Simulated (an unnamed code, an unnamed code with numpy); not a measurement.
# How the level of theory moves the band edges of ThSeO

Aim: how much do the gap and the masses of ThSeO depend on the level of theory, and what does each level cost?

Main program and level: unnamed code; DFT LDA, scalar-relativistic, plane waves, PAW, in the first sound run; inputs show where later runs differ.

In doubt: masses and optical values from hybrid runs of this build are listed as unsure (step 5), which bears on masses.

## 1. Starting point

It takes space group P4/nmm (No. 129, tetragonal). Conventional cell: a = 4.038 Å, b = 4.038 Å, c = 7.030 Å, α = 90.00°, β = 90.00°, γ = 90.00°. Nearest to Th lie 4 O at 2.38 Å and 6 Se at 3.15 to 3.87 Å and 4 Th at 3.82 Å. Nearest to Se lie 6 Th at 3.15 to 3.87 Å. O has 4 Th at 2.38 Å nearest. Farther neighbours and most contacts between anions are not listed.

## 2. The cell as tabulated

The cell keeps its given size, so that the results do not carry the functional's error in volume. The ions relax in it.

input.yaml reads:

```yaml
crystal:
  lattice:
    - [4.038, 0.0, 0.0]
    - [0.0, 4.038, 0.0]
    - [0.0, 0.0, 7.03]
  atoms:
    - { symbol: Th, position: [0.0, 0.5, 0.18] }
    - { symbol: Th, position: [0.5, 0.0, 0.82] }
    - { symbol: Se, position: [0.0, 0.5, 0.63] }
    - { symbol: Se, position: [0.5, 0.0, 0.37] }
    - { symbol: O, position: [0.0, 0.0, 0.0] }
    - { symbol: O, position: [0.5, 0.5, 0.0] }
kpoints:
  mp_grid: { grid: [8, 8, 4] }
hamiltonian:
  xc: lda
scf:
  occupations: { method: gaussian, width: 0.02 }
output:
  forces: true
  stress: true
  eigenvalues: true
  populations: true
  write_density: true
  write_potential: true
  elf: true
  volumetric_format: npy
relax:
  adjacent_minimum: "off"
  f_tol: 0.001
  max_steps: 60
```

On the command line:

```console
> dft run input.yaml --threads 4 --pin off --max-ram 9216MiB --backend cpu --events-out ev --progress --plain --runs-dir out
```

Numbers of over 12 decimals in the logs are rounded to 6 here.

Log:

```text
[...]
- { symbol: Th, position: [0.5, 0, 0.814661] }
    - { symbol: Se, position: [0, 0.5, 0.638493] }
    - { symbol: Se, position: [0.5, 0, 0.361507] }
    - { symbol: O, position: [0, 0, 0] }
    - { symbol: O, position: [0.5, 0.5, 0] }
--- Löwdin populations: 6 sites ---
  site symbol       q [e]
     0     Th     11.2272
     1     Th     11.2272
     2     Se     16.2548
     3     Se     16.2548
     4      O      6.4532
     5      O      6.4532
  spilling = 0.001905 (of n_electrons = 68.000000)
[key lines of the parts left out:]
SCF converged after 4 iterations
Free energy (F): -37634.747503 eV
Fermi energy:    13.386545 eV
P = ⅓ Tr σ = -5.7376 GPa (-57.376 kbar)
```

It took 20 s on 4 threads of Arm Neoverse V2, shared host; peak memory 0.58 GiB.

The steps of the relaxation:

| step | energy less that of the first step (eV) | largest force component (eV/Å) |
| --- | --- | --- |
| 1 | 0.0000 | 0.9484 |
| 2 | 0.2628 | 2.1604 |
| 3 | -0.0675 | 0.0177 |
| 4 | -0.0676 | 0.0081 |
| 5 | -0.0676 | 0.0049 |
| 6 | -0.0676 | 0.0000 |

Relaxation step 2 was tried and not accepted.

The run keeps the 16 symmetry operations that it works with, so distortions that break them were not tested.

The atoms that moved most (Å):

| atom | dx | dy | dz | length |
| --- | --- | --- | --- | --- |
| Se4 | 0.000 | 0.000 | -0.060 | 0.060 |
| Se3 | 0.000 | 0.000 | 0.060 | 0.060 |
| Th2 | 0.000 | 0.000 | -0.038 | 0.038 |
| Th1 | 0.000 | 0.000 | 0.038 | 0.038 |

The relaxed structure:

```xyz
6
Lattice="4.0380 0.0000 0.0000 0.0000 4.0380 0.0000 0.0000 0.0000 7.0300" Properties=species:S:1:pos:R:3 pbc="T T T"
Th    0.0000    2.0190    1.3029
Th    2.0190    0.0000    5.7271
Se    0.0000    2.0190    4.4886
Se    2.0190    0.0000    2.5414
O     0.0000    0.0000    0.0000
O     2.0190    2.0190    0.0000
```

This step gave:

```yaml
free_energy: -37634.7475 eV
pressure: -5.738 GPa
energy_per_atom: -6272.4579 eV
volume_per_atom: 19.10 Å³/atom
vbm_k: 0, 0, 0
cbm_k: 0, 0, 0
gap_on_the_ground_state_mesh: 0.7263 eV
direct_gap_on_the_ground_state_mesh: 0.7263 eV
```

The relaxation ends 11 meV an atom lower, with a largest force component of 3.0e-5 eV/Å.

## 3. Curvature at the band edges

Central differences along 13 directions give the curvature at each extremum. Two step lengths are used, which the caption names.

input.yaml reads:

```yaml
crystal:
  lattice:
    - [4.038, 0.0, 0.0]
    - [0.0, 4.038, 0.0]
    - [0.0, 0.0, 7.03]
  atoms:
    - { symbol: Th, position: [0.0, 0.5, 0.1853393611] }
    - { symbol: Th, position: [0.5, 0.0, 0.8146606389] }
    - { symbol: Se, position: [0.0, 0.5, 0.6384934265] }
    - { symbol: Se, position: [0.5, 0.0, 0.3615065735] }
    - { symbol: O, position: [0.0, 0.0, 0.0] }
    - { symbol: O, position: [0.5, 0.5, 0.0] }
kpoints:
  mp_grid: { grid: [8, 8, 4] }
hamiltonian:
  xc: lda
scf:
  occupations: { method: gaussian, width: 0.01 }
  n_extra_bands: 12
output:
  eigenvalues: true
  eigenstates:
    kpoints:
      - [0.0, 0.0, 0.0]
      - [0.005141341, 0.0, 0.0]
      - [0.0, 0.005141341, 0.0]
      - [0.0, 0.0, 0.008950874]
      - [0.003635477, 0.003635477, 0.0]
      - [0.003635477, -0.003635477, 0.0]
      - [0.003635477, 0.0, 0.006329224]
      - [0.003635477, 0.0, -0.006329224]
      [... 98 more points cut here ...]
checkpoint:
  read: start.run
  write: ck
  compress: false
  write_wavefunctions: false
  write_every: 100000
```

Log:

```text
[...]
Crystal: 6 atoms, lattice volume = 114.627 Å³
Basis set: ecut = 420 eV, 2255 PW (Γ)
Bands: 46, of which v1, the nominal top of the filled ones, is band 34 counted from 1 (33 counted from 0)
Symmetry: 16 space group operations
[...]
k-points: 45 of 256
[...]
--- Band table (eV; the first three rows and the last of 45) ---
  k-point 0: bands = [... 30 lower, 11.0511, 12.7711, 13.0232, 13.0232, 13.7495, 14.8843, 15.2587, 15.6123, ... 8 higher]
  k-point 1: bands = [... 30 lower, 11.2333, 12.2203, 12.8085, 12.8085, 13.9169, 14.7266, 15.2626, 15.6977, ... 8 higher]
  k-point 2: bands = [... 30 lower, 11.4649, 11.5102, 12.5445, 12.5445, 14.2789, 14.3729, 15.2668, 15.7771, ... 8 higher]
  k-point 44: bands = [... 30 lower, 11.4675, 11.4675, 11.6880, 11.6880, 15.4250, 15.4250, 15.6100, 15.6100, ... 8 higher]
[key lines of the parts left out:]
SCF converged after 2 iterations
Free energy (F): -37634.747503 eV
Fermi energy:    13.386403 eV
```

Run time: 6.9 s. Hardware: 4 threads; peak memory 0.6 GiB.

This step gave:

* gap: 0.7263 eV
* least direct gap at the extrema: 0.7263 eV

Principal masses from central differences at 0.008 and 0.03 1/Å; none where several bands meet, where no mass tensor could be fitted or where the gap at the point is too small for a parabola. Band extrema:

| band | point | k1 | k2 | k3 | valleys in the zone | degeneracy | E - E_VBM (eV) | direct gap there (eV) | m1 (m_e) | m2 (m_e) | m3 (m_e) | DOS mass of one valley (m_e) | conductivity mass (m_e) | non-parabolicity (1/eV) |
| --- | --- | --- | --- | --- | --- | --- | --- | --- | --- | --- | --- | --- | --- | --- |
| conduction | Γ | 0 | 0 | 0 | 1 | 1 | 0.7263 | 0.7263 | 0.381 | 0.381 | 1.08 | 0.539 | 0.486 | - |
| valence | Γ | 0 | 0 | 0 | 1 | 2 | 0 | 0.7263 | - | - | - | - | - | - |

The refined gap is 0.726 eV, within a few meV of the value on the ground-state mesh. Spin–orbit coupling is left out, and with these heavy atoms it can move the edges and change the masses.

## 4. Ground state, HSE06

This step: DFT HSE06, scalar-relativistic, plane waves, PAW (unnamed code).

input.yaml reads:

```yaml
crystal:
  lattice:
    - [4.038, 0.0, 0.0]
    - [0.0, 4.038, 0.0]
    - [0.0, 0.0, 7.03]
  atoms:
    - { symbol: Th, position: [0.0, 0.5, 0.1853393611] }
    - { symbol: Th, position: [0.5, 0.0, 0.8146606389] }
    - { symbol: Se, position: [0.0, 0.5, 0.6384934265] }
    - { symbol: Se, position: [0.5, 0.0, 0.3615065735] }
    - { symbol: O, position: [0.0, 0.0, 0.0] }
    - { symbol: O, position: [0.5, 0.5, 0.0] }
kpoints:
  mp_grid: { grid: [6, 6, 4] }
hamiltonian:
  xc: hse06
scf:
  occupations: { method: gaussian, width: 0.01 }
output:
  forces: true
  stress: true
  eigenvalues: true
  populations: true
```

Log:

```text
[...]
k-point 2: bands = [... 30 lower, 11.1392, 11.2610, 12.3898, 12.3898, 15.1049, 15.2924, 16.5475, 16.9554, ... 3 higher]
  k-point 29: bands = [... 30 lower, 11.0953, 11.0953, 11.3726, 11.3726, 16.8695, 16.8695, 17.0364, 17.0364, ... 3 higher]
--- Löwdin populations: 6 sites ---
  site symbol       q [e]
     0     Th     11.0318
     1     Th     11.0318
     2     Se     16.3400
     3     Se     16.3400
     4      O      6.5519
     5      O      6.5519
  spilling = 0.002245 (of n_electrons = 68.000000)
[key lines of the parts left out:]
Free energy (F): -38560.871577 eV
Fermi energy:    13.662006 eV
P = ⅓ Tr σ = -0.6965 GPa (-6.965 kbar)
```

Wall time 81 s (4 threads); peak memory 4.7 GiB.

This step gave:

```yaml
free_energy: -38560.8716 eV
pressure: -0.6965 GPa
energy_per_atom: -6426.8119 eV
gap_on_the_ground_state_mesh: 1.626 eV
direct_gap_on_the_ground_state_mesh: 1.626 eV
```

At this level the gap is 1.63 eV on the k-mesh of the self-consistent run, which can miss the band edges.

## 5. Hybrid levels at the extrema, HSE06

Exact exchange costs far more for each k-point, so these levels are solved only at the extrema found before and at a few neighbours for the electron mass.

Edit input.yaml of step 4 so:

```diff
@@ -18,6 +18,12 @@
   occupations: { method: gaussian, width: 0.01 }
+  n_extra_bands: 7
 output:
-  forces: true
-  stress: true
   eigenvalues: true
-  populations: true
+  eigenstates:
+    kpoints:
+      - [0.0, 0.0, 0.0]
+      - [0.0, 0.0, 0.0]
+      - [0.006720545, -0.0180708, 0.0]
+      - [0.0, 0.0, 0.033565777]
+      - [-0.006720545, 0.0180708, 0.0]
+      - [0.0, 0.0, -0.033565777]
```

Log:

```text
[...]
Crystal: 6 atoms, lattice volume = 114.627 Å³
Basis set: ecut = 420 eV, 2255 PW (Γ)
Bands: 41, of which v1, the nominal top of the filled ones, is band 34 counted from 1 (33 counted from 0)
[... 1 set-up line as in the run before ...]
[...]
k-points: 30 of 144
[...]
SCF iter   1: F=—  HF=-38552.832606 eV  |F-HF|=—  |Δ(HF+E_count)|=         —  Δρ=4.60e-3  dr2=7.57e-3  ethr=1.77e-3  ⟨swp⟩=5.7  Hψ=5350  notcnv=0
[...]
Fermi energy:    13.662009 eV
[...]
--- Band table (eV; the first three rows and the last of 30) ---
  k-point 0: bands = [... 30 lower, 10.7162, 12.5400, 12.8489, 12.8489, 14.4750, 15.9791, 16.3972, 16.5395, ... 3 higher]
  k-point 1: bands = [... 30 lower, 10.9046, 11.9878, 12.6436, 12.6436, 14.6767, 15.7499, 16.5435, 16.6765, ... 3 higher]
  k-point 2: bands = [... 30 lower, 11.1392, 11.2610, 12.3898, 12.3898, 15.1048, 15.2924, 16.5475, 16.9555, ... 3 higher]
  k-point 29: bands = [... 30 lower, 11.0953, 11.0953, 11.3726, 11.3726, 16.8695, 16.8695, 17.0365, 17.0365, ... 3 higher]
[key lines of the parts left out:]
Free energy (F): -38560.871602 eV
```

It took 2.4 min on 4 threads; peak memory 5.3 GiB; 8.9 min of CPU time.

Numbers from this step:

| Property | Result |
| --- | --- |
| gap | 1.626 eV |

From the run's Fermi level; bands 1 to 34 are filled. Levels at the listed points:

| k1 | k2 | k3 | band 32 (eV) | band 33 (eV) | band 34 (eV) | band 35 (eV) | band 36 (eV) | band 37 (eV) |
| --- | --- | --- | --- | --- | --- | --- | --- | --- |
| 0 | 0 | 0 | -1.122 | -0.8131 | -0.8131 | 0.813 | 2.317 | 2.735 |
| 0 | 0 | 0 | -1.122 | -0.8131 | -0.8131 | 0.813 | 2.317 | 2.735 |
| 0.0067 | -0.0181 | 0 | -1.123 | -0.8324 | -0.819 | 0.8234 | 2.323 | 2.735 |
| 0 | 0 | 0.0336 | -1.134 | -0.8173 | -0.8173 | 0.8168 | 2.313 | 2.741 |
| -0.0067 | 0.0181 | 0 | -1.123 | -0.8324 | -0.819 | 0.8234 | 2.323 | 2.735 |
| 0 | 0 | -0.0336 | -1.134 | -0.8173 | -0.8173 | 0.8168 | 2.313 | 2.741 |

The gap goes from 0.73 eV at the first level to 1.63 eV, as exact exchange lowers the filled states against the empty ones.

## 6. The levels side by side

This step: a comparison of the levels above (unnamed code with numpy post-processing).

Conductivity masses. Electrons: from the curvature at the edge. Holes: thermal values at 300 K, over all valleys and branches. Hybrid rows hold curvatures from a few points. CPU times add up the ground-state, band and mass runs of each level on shared hosts; where the first level's ground state is a relaxation, they do not compare like with like.

| level | gap (eV) | VBM | CBM | electron conductivity mass (mₑ) | hole conductivity mass (mₑ) | CPU (s) |
| --- | --- | --- | --- | --- | --- | --- |
| LDA, PAW | 0.726 | Γ | Γ | 0.486 | 0.47 | 135 |
| HSE06, PAW | 1.626 | Γ | Γ | 0.418 | - | 799 |

## 7. Results

- LDA, PAW: gap 0.73 eV, Γ to Γ, electron conductivity mass 0.486 mₑ
- HSE06, PAW: gap 1.63 eV, Γ to Γ, electron conductivity mass 0.418 mₑ

**Reading.** The electron mass spans 0.42 to 0.49 mₑ. The hybrid's mass rests on level differences of a few meV at one step length, so it is rough. At the common cell the levels leave pressures from -5.7 to -0.7 GPa; each relaxed on its own would give another gap. All levels share one cell, so the differences come from the level of theory, and a little from the coarser k-mesh of the hybrid.

[Launcher and loader lines and one remark on files are left out of these logs.]

[Logs are printed without paths, hosts, clocks, repeated set-up lines and the standing remarks that a program may print on its own settings, such as how far it seeks lower states.]

[Hosts, paths, dates, database ids (printed as entryN), source tags and the programs' standing remarks are cut or masked in the printed files.]
